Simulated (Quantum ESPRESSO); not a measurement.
## SnAs (Fm-3m): functionals and potentials for phonons

Wanted: the same phonon run on SnAs (Fm-3m) at several levels.

Calculated with Quantum ESPRESSO 7.5; DFT LDA, scalar-relativistic, plane waves, PseudoDojo norm-conserving pseudopotentials.

This is a report of a sequence of runs, with most program output left out.

The database entry behind the starting cell differs from later determinations by our own check (an axis about 0.7 % short against later determinations), so it need not match the best structure at ambient conditions.

**1. The structure**

The structure is cubic, space group Fm-3m (No. 225). The conventional cell has a = 5.681 Å, b = 5.681 Å, c = 5.681 Å, α = 90.00°, β = 90.00°, γ = 90.00°. Nearest to Sn lie 6 As at 2.84 Å. Nearest to As lie 6 Sn at 2.84 Å. Farther neighbours are not listed.

**2. A probe with smearing**

Before anything dear is run, a loose run with smearing shows whether this is a metal and how far the cell is from rest.

probe.in reads:

```
&CONTROL
  calculation = 'scf'
  prefix      = 'x'
  outdir      = './tmp'
  pseudo_dir  = './pseudo'
  tprnfor     = .true.
  tstress     = .true.
  verbosity   = 'high'
/
&SYSTEM
  ibrav       = 0
  nat         = 2
  ntyp        = 2
  ecutwfc     = 80.0
  occupations = 'smearing'
  smearing    = 'gaussian'
  degauss     = 0.01
/
&ELECTRONS
  conv_thr         = 1.0d-07
  mixing_beta      = 0.7
  electron_maxstep = 100
/
ATOMIC_SPECIES
 Sn    118.7100  Sn.upf
 As     74.9216  As.upf
CELL_PARAMETERS angstrom
    -2.840500000    0.000000000    2.840500000
     0.000000000    2.840500000    2.840500000
    -2.840500000    2.840500000    0.000000000
ATOMIC_POSITIONS crystal
 Sn     0.000000000   0.000000000   0.000000000
 As     0.500000000   0.500000000   0.500000000
K_POINTS automatic
 6 6 6 0 0 0
```

Run with:

```
$ OMP_NUM_THREADS=1 mpirun -n 4 pw.x -nk 4 -in probe.in > probe.out
```

Wall time 4.6 s (4 MPI ranks of Arm Neoverse V1, shared host).

Numbers from this step:

| Quantity | Value |
| --- | --- |
| volume per atom | 22.92 Å³ |
| pressure | -0.7120 GPa |
| gap on the k-mesh | 0 eV |

No gap opens on this mesh, so smearing is kept; the start stands at -0.71 GPa.

**3. Relaxing the cell and atoms**

The relaxation runs at a cutoff a fifth above that of the response, since stress converges more slowly with the basis than frequencies do. Forces and stress are brought to rest with tight thresholds.

relax.in reads:

```
&CONTROL
  calculation   = 'vc-relax'
  prefix        = 'x'
  outdir        = './tmp'
  pseudo_dir    = './pseudo'
  tprnfor       = .true.
  tstress       = .true.
  forc_conv_thr = 2.0d-05
  etot_conv_thr = 1.0d-07
  nstep         = 40
/
&SYSTEM
  ibrav       = 0
  nat         = 2
  ntyp        = 2
  ecutwfc     = 96
  occupations = 'smearing'
  smearing    = 'mv'
  degauss     = 0.02
/
&ELECTRONS
  conv_thr         = 1.0d-11
  mixing_beta      = 0.7
  electron_maxstep = 100
/
&IONS
/
&CELL
  press_conv_thr = 0.2
/
ATOMIC_SPECIES
 Sn    118.7100  Sn.upf
 As     74.9216  As.upf
CELL_PARAMETERS angstrom
    -2.840500000    0.000000000    2.840500000
     0.000000000    2.840500000    2.840500000
    -2.840500000    2.840500000    0.000000000
ATOMIC_POSITIONS crystal
 Sn     0.000000000   0.000000000   0.000000000
 As     0.500000000   0.500000000   0.500000000
K_POINTS automatic
 12 12 12 0 0 0
```

Run with:

```
$ OMP_NUM_THREADS=1 mpirun -n 4 pw.x -nk 4 -in relax.in > relax.out
```

Wall time 1.9 min (4 MPI ranks).

Step by step:

```csv
step,energy less that of the first step (eV),largest force (eV/Å),pressure (GPa),volume (Å³)
1,0.0000,0.0000,-0.52,45.84
2,-0.0003,0.0000,-0.31,45.72
3,-0.0005,0.0000,-0.01,45.54
4,-0.0005,0.0000,0.00,45.53
5,-0.0005,0.0000,0.00,45.53
```

| conventional cell, symmetrised | before | after | change |
| --- | --- | --- | --- |
| a (Å) | 5.681 | 5.668 | -0.2 % |
| b (Å) | 5.681 | 5.668 | -0.2 % |
| c (Å) | 5.681 | 5.668 | -0.2 % |
| volume (Å³/atom) | 22.92 | 22.77 | -0.7 % |

The relaxed structure:

```
CELL_PARAMETERS angstrom
-2.83417 0.00000 2.83417
0.00000 2.83417 2.83417
-2.83417 2.83417 0.00000
ATOMIC_POSITIONS crystal
Sn 0.00000 0.00000 0.00000
As 0.50000 0.50000 0.50000
```

The last row of the table of steps is pw.x's closing run on a basis chosen anew for the final cell, so its energy can jump.

Numbers from this step:

```
volume per atom : 22.77 Å³
pressure        : 0 GPa
```

The volume changes by -0.7 % from the cell with which this run began.

**4. Ground state**

The response is built on this ground state, so it is converged far tighter than an energy would need. Smearing stays on, as the first look found no gap above 0.3 eV.

scf.in reads:

```
&CONTROL
  calculation = 'scf'
  prefix      = 'x'
  outdir      = './tmp'
  pseudo_dir  = './pseudo'
  tprnfor     = .true.
  tstress     = .true.
/
&SYSTEM
  ibrav       = 0
  nat         = 2
  ntyp        = 2
  ecutwfc     = 80.0
  occupations = 'smearing'
  smearing    = 'mv'
  degauss     = 0.02
/
&ELECTRONS
  conv_thr         = 1.0d-12
  mixing_beta      = 0.7
  electron_maxstep = 100
/
ATOMIC_SPECIES
 Sn    118.7100  Sn.upf
 As     74.9216  As.upf
CELL_PARAMETERS angstrom
    -2.834167851    0.000000000    2.834167851
     0.000000000    2.834167851    2.834167851
    -2.834167851    2.834167851    0.000000000
ATOMIC_POSITIONS crystal
 Sn     0.000000000   0.000000000   0.000000000
 As     0.500000000   0.500000000   0.500000000
K_POINTS automatic
 12 12 12 0 0 0
```

Run with:

```
$ OMP_NUM_THREADS=1 mpirun -n 4 pw.x -nk 4 -in scf.in > scf.out
```

It took 26 s on 4 MPI ranks; 1.7 min of CPU time.

This step gave:

| Quantity | Value |
| --- | --- |
| pressure | -0.121 GPa |

The cell stands at -0.12 GPa, close enough for phonons.

**5. Linear response at Γ**

At q = 0 one unit cell holds all displacements; symmetry groups them into irreducible representations that are solved one by one. With smeared occupations no response to a homogeneous field can be asked.

ph.in reads:

```
phonons
&INPUTPH
  prefix       = 'x'
  outdir       = './tmp'
  fildyn       = 'g.dyn'
  tr2_ph       = 1.0d-18
  alpha_mix(1) = 0.4
  nmix_ph      = 8
/
0.000000000000 0.000000000000 0.000000000000
```

Run with:

```
$ OMP_NUM_THREADS=1 mpirun -n 4 ph.x -nk 4 -in ph.in > ph.out
```

The job ended after 8.3 min (4 MPI ranks; 33 min of CPU time).

Read from the output:

* largest acoustic frequency at the zone centre before the sum rule: 2.08 cm⁻¹
* highest optical zone-centre mode (no LO-TO term): 95.62 cm⁻¹
* lowest optical zone-centre mode: 95.62 cm⁻¹

The acoustic modes at Γ come out as far as 2.1 cm⁻¹ from zero, where they should vanish, a small numerical error.

**6. Zone-centre analysis**

A rigid shift of the crystal must cost nothing, but grids and finite bases break this; the acoustic sum rule is imposed before the matrix is diagonalised again.

dynmat.in reads:

```
&INPUT
  fildyn = 'g.dyn'
  asr    = 'simple'
  fileig = 'dynmat.eig'
/
```

Run with:

```
$ dynmat.x -in dynmat.in > dynmat.out
```

It took 0.45 s on 1 thread.

This step gave:

```yaml
highest_optical_zone_centre_mode_no_lo_to_term: 95.59 cm⁻¹
lowest_optical_zone_centre_mode: 95.59 cm⁻¹
```

Unit eigenvectors of the mass-weighted matrix after the sum rule; no LO-TO term. Modes at Γ, with each element's share of the kinetic energy:

```
mode  frequency (cm⁻¹)  symmetry  Sn %  As %
   1               0.0  acoustic    61    39
   2               0.0  acoustic    61    39
   3               0.0  acoustic    61    39
   4              95.6       T1u    39    61
   5              95.6       T1u    39    61
   6              95.6       T1u    39    61
```

Displacements in mode 5 (95.6 cm⁻¹), the largest set to 1:
```
Sn1  0.00  0.00 -0.63
As2  0.00  0.00  1.00
```

The rule moves no optical mode by more than 0.1 cm⁻¹.

**7. Relaxing the cell and atoms, PBEsol, PseudoDojo NC**

Each level has its own equilibrium cell, and frequencies belong to that cell.

The potential files change with the level, under the same file names as before.

This step: DFT PBEsol, scalar-relativistic, plane waves, PseudoDojo norm-conserving pseudopotentials (Quantum ESPRESSO 7.5).

relax.in, as its differences from that of step 3:

```diff
@@ -15,3 +15,3 @@
   ntyp        = 2
-  ecutwfc     = 96
+  ecutwfc     = 101
   occupations = 'smearing'
@@ -34,5 +34,5 @@
 CELL_PARAMETERS angstrom
-    -2.840500000    0.000000000    2.840500000
-     0.000000000    2.840500000    2.840500000
-    -2.840500000    2.840500000    0.000000000
+    -2.834167851    0.000000000    2.834167851
+     0.000000000    2.834167851    2.834167851
+    -2.834167851    2.834167851    0.000000000
 ATOMIC_POSITIONS crystal
```

Run with:

```
$ OMP_NUM_THREADS=1 mpirun -n 4 pw.x -nk 4 -in relax.in > relax.out
```

Run time: 2.8 min. Hardware: 4 MPI ranks; 11 min of CPU time.

Relaxation path:

| step | energy less that of the first step (eV) | largest force (eV/Å) | pressure (GPa) | volume (Å³) |
| --- | --- | --- | --- | --- |
| 1 | 0.0000 | 0.0000 | 1.90 | 45.53 |
| 2 | -0.0042 | 0.0000 | 1.12 | 45.97 |
| 3 | -0.0063 | 0.0000 | 0.30 | 46.46 |
| 4 | -0.0065 | 0.0000 | 0.01 | 46.65 |
| 5 | -0.0065 | 0.0000 | 0.00 | 46.65 |
| 6 | -0.0065 | 0.0000 | 0.00 | 46.65 |

| conventional cell, symmetrised | before | after | change |
| --- | --- | --- | --- |
| a (Å) | 5.668 | 5.714 | +0.8 % |
| b (Å) | 5.668 | 5.714 | +0.8 % |
| c (Å) | 5.668 | 5.714 | +0.8 % |
| volume (Å³/atom) | 22.77 | 23.33 | +2.5 % |

Final coordinates:

```
CELL_PARAMETERS angstrom
-2.85721 0.00000 2.85721
0.00000 2.85721 2.85721
-2.85721 2.85721 0.00000
ATOMIC_POSITIONS crystal
Sn 0.00000 0.00000 0.00000
As 0.50000 0.50000 0.50000
```

Numbers from this step:

```yaml
volume_per_atom: 23.33 Å³
pressure: 0 GPa
```

The volume changes by +2.5 % from the cell with which this run began.

**8. Ground state, PBEsol, PseudoDojo NC**

scf.in, as its differences from that of step 4:

```diff
@@ -12,3 +12,3 @@
   ntyp        = 2
-  ecutwfc     = 80.0
+  ecutwfc     = 84.0
   occupations = 'smearing'
@@ -26,5 +26,5 @@
 CELL_PARAMETERS angstrom
-    -2.834167851    0.000000000    2.834167851
-     0.000000000    2.834167851    2.834167851
-    -2.834167851    2.834167851    0.000000000
+    -2.857211538    0.000000000    2.857211538
+     0.000000000    2.857211538    2.857211538
+    -2.857211538    2.857211538    0.000000000
 ATOMIC_POSITIONS crystal
```

Run with:

```
$ OMP_NUM_THREADS=1 mpirun -n 4 pw.x -nk 4 -in scf.in > scf.out
```

The job ended after 28 s (4 MPI ranks; 1.8 min of CPU time).

This step gave:

| Property | Result |
| --- | --- |
| pressure | -0.003000 GPa |

**9. Zone-centre response, PBEsol, PseudoDojo NC**

It starts from a fresh copy of the ground state of step 8.

ph.in is that of step 5.

Run with:

```
$ OMP_NUM_THREADS=1 mpirun -n 4 ph.x -nk 4 -in ph.in > ph.out
```

Wall time 9.2 min (4 MPI ranks).

This step gave:

- largest acoustic frequency at the zone centre before the sum rule: -6.75 cm⁻¹
- highest optical zone-centre mode (no LO-TO term): 94.36 cm⁻¹
- lowest optical zone-centre mode: 94.36 cm⁻¹

The acoustic modes at Γ come out as far as 6.8 cm⁻¹ from zero, where they should vanish, a small numerical error.

**10. Modes with the sum rule, PBEsol, PseudoDojo NC**

dynmat.in is that of step 6.

Run with:

```
$ dynmat.x -in dynmat.in > dynmat.out
```

Run time: 0.45 s. Hardware: 1 thread.

This step gave:

- highest optical zone-centre mode (no LO-TO term): 94.52 cm⁻¹
- lowest optical zone-centre mode: 94.52 cm⁻¹

Unit eigenvectors of the mass-weighted matrix after the sum rule; no LO-TO term. Modes at Γ, with each element's share of the kinetic energy:

```
mode  frequency (cm⁻¹)  symmetry  Sn %  As %
   1               0.0  acoustic    61    39
   2               0.0  acoustic    61    39
   3               0.0  acoustic    61    39
   4              94.5       T1u    39    61
   5              94.5       T1u    39    61
   6              94.5       T1u    39    61
```

With PBEsol and PseudoDojo NC the highest optical mode lies at 95 cm⁻¹, -1.1 % from the first level, in a cell 2.5 % larger.

**11. A frozen mode, PBEsol, PseudoDojo NC**

The atoms are moved along one mode, by 0.015 Å at most in any Cartesian component, and the restoring forces give its frequency without the response code: a check of the response kernel of this functional.

frozen.in, as its differences from scf.in of step 8:

```diff
@@ -6,3 +6,2 @@
   tprnfor     = .true.
-  tstress     = .true.
 /
@@ -18,3 +17,3 @@
 &ELECTRONS
-  conv_thr         = 1.0d-12
+  conv_thr         = 1.0d-11
   mixing_beta      = 0.7
@@ -30,4 +29,4 @@
 ATOMIC_POSITIONS crystal
- Sn     0.000000000   0.000000000   0.000000000
- As     0.500000000   0.500000000   0.500000000
+ Sn     0.001656561  -0.001656561   0.001656561
+ As     0.497375063   0.502624937   0.497375063
 K_POINTS automatic
```

Run with:

```
$ OMP_NUM_THREADS=1 mpirun -n 4 pw.x -nk 4 -in frozen.in > frozen.out
```

Wall time 60 s (4 MPI ranks); 4 min of CPU time.

Numbers from this step:

```
frequency from the forces      : 95 cm⁻¹
frequency from linear response : 94.5 cm⁻¹
```

The forces give 95.0 cm⁻¹ against 94.5 cm⁻¹ from linear response after the sum rule.

**12. Relaxation, LDA, JTH PAW**

The potential files change with the level, under the same file names as before.

This step: DFT LDA, scalar-relativistic, plane waves, JTH PAW pseudopotentials (Quantum ESPRESSO 7.5).

relax.in, as its differences from that of step 7:

```diff
@@ -15,3 +15,4 @@
   ntyp        = 2
-  ecutwfc     = 101
+  ecutwfc     = 48
+  ecutrho     = 240.0
   occupations = 'smearing'
```

Run with:

```
$ OMP_NUM_THREADS=1 mpirun -n 4 pw.x -nk 4 -in relax.in > relax.out
```

Wall time 81 s (4 MPI ranks); 5.4 min of CPU time.

Little changed from the start: no atom moved by 0.005 Å and no cell edge by 0.1 %.

Numbers from this step:

| Item | Value |
| --- | --- |
| volume per atom | 22.73 Å³ |
| pressure | 0 GPa |

**13. Ground state, LDA, JTH PAW**

scf.in, as its differences from that of step 8:

```diff
@@ -12,3 +12,4 @@
   ntyp        = 2
-  ecutwfc     = 84.0
+  ecutwfc     = 40.0
+  ecutrho     = 200.0
   occupations = 'smearing'
@@ -26,5 +27,5 @@
 CELL_PARAMETERS angstrom
-    -2.857211538    0.000000000    2.857211538
-     0.000000000    2.857211538    2.857211538
-    -2.857211538    2.857211538    0.000000000
+    -2.832755478    0.000000000    2.832755478
+     0.000000000    2.832755478    2.832755478
+    -2.832755478    2.832755478    0.000000000
 ATOMIC_POSITIONS crystal
```

Run with:

```
$ OMP_NUM_THREADS=1 mpirun -n 4 pw.x -nk 4 -in scf.in > scf.out
```

Elapsed: 8.9 s, on 4 MPI ranks; 35 s of CPU time.

Read from the output:

```yaml
pressure: 0.05600 GPa
```

**14. Zone-centre response, LDA, JTH PAW**

It starts from a fresh copy of the ground state of step 13.

ph.in is that of step 9.

Run with:

```
$ OMP_NUM_THREADS=1 mpirun -n 4 ph.x -nk 4 -in ph.in > ph.out
```

It took 2.3 min on 4 MPI ranks.

Read from the output:

```
largest acoustic frequency at the zone centre before the sum rule : 0.88 cm⁻¹
highest optical zone-centre mode (no LO-TO term)                  : 95.44 cm⁻¹
lowest optical zone-centre mode                                   : 95.44 cm⁻¹
```

The acoustic modes at Γ come out as far as 0.9 cm⁻¹ from zero, where they should vanish, a small numerical error.

**15. Modes with the sum rule, LDA, JTH PAW**

dynmat.in is that of step 10.

Run with:

```
$ dynmat.x -in dynmat.in > dynmat.out
```

Run time: 0.45 s. Hardware: 1 thread.

This step gave:

* highest optical zone-centre mode (no LO-TO term): 95.43 cm⁻¹
* lowest optical zone-centre mode: 95.43 cm⁻¹

Unit eigenvectors of the mass-weighted matrix after the sum rule; no LO-TO term. The modes at Γ (shares of kinetic energy by element, %):

```
mode  frequency (cm⁻¹)  symmetry  Sn %  As %
   1               0.0  acoustic    61    39
   2               0.0  acoustic    61    39
   3               0.0  acoustic    61    39
   4              95.4       T1u    39    61
   5              95.4       T1u    39    61
   6              95.4       T1u    39    61
```

With LDA and JTH PAW the highest optical mode lies at 95 cm⁻¹, -0.2 % from the first level, in a cell 0.1 % smaller.

**16. The ladder**

Simple sum rule. Levels:

| functional | potentials | ecutwfc (Ry) | k mesh | volume (Å³/atom) | pressure (GPa) | gap (eV) | optical mode 1 (cm⁻¹) | optical mode 2 (cm⁻¹) | optical mode 3 (cm⁻¹) | mean ε∞ | CPU time (s) |
| --- | --- | --- | --- | --- | --- | --- | --- | --- | --- | --- | --- |
| LDA | PseudoDojo norm-conserving | 80 | 12x12x12 | 22.77 | -0.12 | 0 | 95.59 | 95.59 | 95.59 | – | 2092 |
| PBEsol | PseudoDojo norm-conserving | 84 | 12x12x12 | 23.32 | 0 | 0 | 94.52 | 94.52 | 94.52 | – | 2307 |
| LDA | JTH PAW | 40 | 12x12x12 | 22.73 | 0.06 | 0 | 95.43 | 95.43 | 95.43 | – | 578.4 |

**17. Summary of results**

```
space group after relaxation                                                        : Fm-3m
volume per atom                                                                     : 22.8 Å³
highest optical zone-centre mode (no LO-TO term)                                    : 95.6 cm⁻¹
imaginary optical modes at the zone centre, first level (no q mesh in this session) : none
highest listed optical mode, LDA with PseudoDojo NC                                 : 95.59 cm⁻¹
highest listed optical mode, PBEsol with PseudoDojo NC                              : 94.52 cm⁻¹
highest listed optical mode, LDA with JTH PAW                                       : 95.43 cm⁻¹
```

**Reading.** Counted from their means, the levels span 2.6 % in volume and 1.1 % in the highest listed mode. Left out of this account: Wu-Cohen GGA with GBRV ultrasoft, since its relaxed cell still carried stress; vdW-DF-cx with GBRV ultrasoft, since its relaxed cell still carried stress. What is said of the levels holds for those shown. At the LDA level the optical modes of SnAs (Fm-3m) at the zone centre lie at 96 cm⁻¹. These are harmonic frequencies at zero temperature: anharmonic shifts and linewidths and thermal expansion are left out. In a metal the frequencies hang on the k mesh and the smearing, most of all near Kohn anomalies. The runs are without spin polarisation, although the cell has an odd electron count or an open d or f shell, so a magnetic state was not tested.

[Host names and launcher messages were left out of these logs when they were recorded.]

[Logs are printed without paths, hosts, clocks, repeated set-up lines and the standing remarks that a program may print on its own settings, such as how far it seeks lower states.]

[Hosts, paths, dates, database ids (printed as entryN), source tags and the programs' standing remarks are cut or masked in the printed files.]
